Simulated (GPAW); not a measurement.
# Be2C (Fm-3m): dielectric function, part 2 of 2

Wanted: the dielectric function of Be2C (Fm-3m), with cost.

GPAW 26.7.0; PBE and many-body steps on it, plane waves.

So far. Step 3 (RPA response): The static value is 6.66. Step 4 (ALDA response): The static value is 6.76.

The database entry behind the starting cell differs from later determinations by our own check (0.1 to 0.3 % short, probably kX units), so it need not match the best structure at ambient conditions.

### Step 5. RPA response, fewer bands (10×10×10 mesh, 6 bands, screening to 50 eV, broadening 0.2 eV)

This step: linear response, RPA, on PBE, plane waves, PAW.

run.py reads:

```python
import json
import numpy as np
from gpaw.mpi import world
from gpaw.response.df import DielectricFunction

df = DielectricFunction('full.gpw',
    ecut=50,
    nbands=6,
    eta=0.2,
    frequencies={'type': 'nonlinear', 'domega0': 0.05, 'omega2': 10.0},
    intraband=False,
    txt='df.txt')
res = {'optical': {}, 'eels': []}
for d in 'x':
    y0, y = df.get_dielectric_function(direction=d, xc='RPA', filename=None)
    res['optical'][d] = [y0.real, y0.imag, y.real, y.imag]
res['w'] = df.get_frequencies()
for q_c in []:
    res['eels'].append(df.get_eels_spectrum(q_c=q_c, xc='RPA', filename=None))

if world.rank == 0:
    with open('result.json', 'w') as f:
        json.dump(res, f, default=lambda x: x.tolist())
```

Run with:

```sh
$ mpirun -n 4 gpaw python run.py
```

Numbers of over 12 decimals in the logs are rounded to 6 here.

Log:

```text
Using integrator: PointIntegrator
NonLinearFrequencyDescriptor(from 0.000 to 24.663 eV, 245 points)
Nonperiodic BCs:  [False False False]
Using integrator: PointIntegrator
NonLinearFrequencyDescriptor(from 0.000 to 24.663 eV, 245 points)
Nonperiodic BCs:  [False False False]

Calculating chi0 body with:
    Ground state adapter containing:
    Number of spins: 1
    Number of kpoints: 1000
    Number of irreducible kpoints: 47
    Number of completely occupied states: 4
    Number of partially occupied states: 4
    Occupied states memory: 0.35595703125 M / cpu

    Linear response parametrization:
    q_c: [0.0, 0.0, 0.0]
    Number of frequency points: 245
    Planewave cutoff: 50.0
    Number of bands: 6
    Number of planewaves: 15
    Broadening (eta): 0.2
    comm.size: 4
    kncomm.size: 4
    blockcomm.size: 1

    Memory estimate of potentially large arrays:
        chi0_wGG: 0.841141 M / cpu
Integrating chi0 body.

Symmetries of q_c:
    Direct symmetries (Uq -> q): 48
    Indirect symmetries (TUq -> q): 0
In total 48 allowed symmetries.

  [... matrices ...]
47 groups of equivalent kpoints. 95.3% reduction.

Integral kind: spectral function

Calculating chi0 optical extensions with:
    Ground state adapter containing:
    Number of spins: 1
    Number of kpoints: 1000
    Number of irreducible kpoints: 47
    Number of completely occupied states: 4
    Number of partially occupied states: 4
    Occupied states memory: 0.35595703125 M / cpu

    Linear response parametrization:
    Number of frequency points: 245
    Planewave cutoff: 50.0
    Number of bands: 6
    Number of planewaves: 15
    Broadening (eta): 0.2
Integrating chi0 head and wings.

Symmetries of q_c:
    Direct symmetries (Uq -> q): 48
    Indirect symmetries (TUq -> q): 0
In total 48 allowed symmetries.

  [... matrices ...]
47 groups of equivalent kpoints. 95.3% reduction.

Integral kind: spectral function wings
```

Run time: 4.8 s. Hardware: 4 MPI ranks of Intel Xeon Platinum 8223CL at 3.00GHz (Skylake/Cascade Lake), shared host; peak memory 0.68 GiB.

This step gave:

- ε at zero frequency: 5.542
- the same without local fields: 5.896

### Step 6. RPA response, scissors (10×10×10 mesh, 26 bands, screening to 50 eV, broadening 0.2 eV)

Changes to run.py since step 5:

```diff
@@ -7,3 +7,3 @@
     ecut=50,
-    nbands=6,
+    nbands=26,
     eta=0.2,
@@ -11,2 +11,3 @@
     intraband=False,
+    eshift=0.5,
     txt='df.txt')
```

Run with:

```sh
$ mpirun -n 4 gpaw python run.py
```

Log:

```text
Using integrator: PointIntegrator
NonLinearFrequencyDescriptor(from 0.000 to 69.230 eV, 359 points)
Nonperiodic BCs:  [False False False]
Using integrator: PointIntegrator
NonLinearFrequencyDescriptor(from 0.000 to 69.230 eV, 359 points)
Nonperiodic BCs:  [False False False]

Calculating chi0 body with:
    Ground state adapter containing:
    Number of spins: 1
    Number of kpoints: 1000
    Number of irreducible kpoints: 47
    Number of completely occupied states: 4
    Number of partially occupied states: 4
    Occupied states memory: 0.35595703125 M / cpu

[...]
Ground state adapter containing:
    Number of spins: 1
    Number of kpoints: 1000
    Number of irreducible kpoints: 47
    Number of completely occupied states: 4
    Number of partially occupied states: 4
    Occupied states memory: 0.35595703125 M / cpu

    Linear response parametrization:
    Number of frequency points: 359
    Planewave cutoff: 50.0
    Number of bands: 26
    Number of planewaves: 15
    Broadening (eta): 0.2
Integrating chi0 head and wings.

Symmetries of q_c:
    Direct symmetries (Uq -> q): 48
    Indirect symmetries (TUq -> q): 0
In total 48 allowed symmetries.

  [... matrices ...]
47 groups of equivalent kpoints. 95.3% reduction.

Integral kind: spectral function wings
```

It took 5 s on 4 MPI ranks; peak memory 0.76 GiB; 19 s of CPU time.

This step gave:

```yaml
eps_at_zero_frequency: 6.328
the_same_without_local_fields: 6.728
```

The static value is 6.33.

### Step 7. RPA response, no empty band (10×10×10 mesh, 4 bands, screening to 30 eV, broadening 0.2 eV)

Changes to run.py since step 6:

```diff
@@ -6,4 +6,4 @@
 df = DielectricFunction('full.gpw',
-    ecut=50,
-    nbands=26,
+    ecut=30,
+    nbands=4,
     eta=0.2,
@@ -11,3 +11,2 @@
     intraband=False,
-    eshift=0.5,
     txt='df.txt')
```

Run with:

```sh
$ mpirun -n 4 gpaw python run.py
```

Log:

```text
Using integrator: PointIntegrator
NonLinearFrequencyDescriptor(from 0.000 to 15.127 eV, 187 points)
Nonperiodic BCs:  [False False False]
Using integrator: PointIntegrator
NonLinearFrequencyDescriptor(from 0.000 to 15.127 eV, 187 points)
Nonperiodic BCs:  [False False False]

Calculating chi0 body with:
    Ground state adapter containing:
    Number of spins: 1
    Number of kpoints: 1000
    Number of irreducible kpoints: 47
    Number of completely occupied states: 4
    Number of partially occupied states: 4
    Occupied states memory: 0.35595703125 M / cpu

[...]
Ground state adapter containing:
    Number of spins: 1
    Number of kpoints: 1000
    Number of irreducible kpoints: 47
    Number of completely occupied states: 4
    Number of partially occupied states: 4
    Occupied states memory: 0.35595703125 M / cpu

    Linear response parametrization:
    Number of frequency points: 187
    Planewave cutoff: 30.0
    Number of bands: 4
    Number of planewaves: 9
    Broadening (eta): 0.2
Integrating chi0 head and wings.

Symmetries of q_c:
    Direct symmetries (Uq -> q): 48
    Indirect symmetries (TUq -> q): 0
In total 48 allowed symmetries.

  [... matrices ...]
47 groups of equivalent kpoints. 95.3% reduction.

Integral kind: spectral function wings
```

Elapsed: 4.5 s, on 4 MPI ranks; peak memory 0.75 GiB; 17 s of CPU time.

This step gave:

```yaml
eps_at_zero_frequency: 1
the_same_without_local_fields: 1
```

The run ended normally, though the input holds a fault or crude settings.

The fault put into this input: no empty band.

### Step 8. The runs together

Times are wall times on 4 MPI ranks of Intel Xeon Platinum 8223CL at 3.00GHz (Skylake/Cascade Lake), shared host, good to a factor of about two.

```csv
run,ε(0),without local fields,time
RPA response,6.66,7.10,11 s
ALDA response,6.76,7.10,6 s
"RPA response, fewer bands (10×10×10 mesh, 6 bands, screening to 50 eV, broadening 0.2 eV)",5.54,5.90,4.8 s
"RPA response, scissors (10×10×10 mesh, 26 bands, screening to 50 eV, broadening 0.2 eV)",6.33,6.73,5 s
```

### Step 9. What came out

| Quantity | Value |
| --- | --- |
| RPA response | ε(0) 6.66 |
| ALDA response | ε(0) 6.76 |
| RPA response, fewer bands (10×10×10 mesh, 6 bands, screening to 50 eV, broadening 0.2 eV) | ε(0) 5.54 |
| RPA response, scissors (10×10×10 mesh, 26 bands, screening to 50 eV, broadening 0.2 eV) | ε(0) 6.33 |

What this shows: In the optical limit the electronic ε(0) is 6.66, against 7.10 without local fields. ALDA response: ε(0) = 6.76. RPA response, fewer bands (10×10×10 mesh, 6 bands, screening to 50 eV, broadening 0.2 eV): ε(0) = 5.54. RPA response, scissors (10×10×10 mesh, 26 bands, screening to 50 eV, broadening 0.2 eV): ε(0) = 6.33. ε(0) converges slowly with a Γ-centred mesh, and this one is not shown settled. Unless a shift is named, the levels are those of the density functional, and only a kernel with a long-range part can bind an exciton.

[Paths, hosts, dates, memory and timing lines, banners, echoed tables and standing remarks are left out of the program output.]

[Logs are printed without paths, hosts, clocks, repeated set-up lines and the standing remarks that a program may print on its own settings, such as how far it seeks lower states.]

[Runs of the session that timed out or met a known fault of the program may be left out.]

[Hosts, paths, dates, database ids (printed as entryN), source tags and the programs' standing remarks are cut or masked in the printed files.]
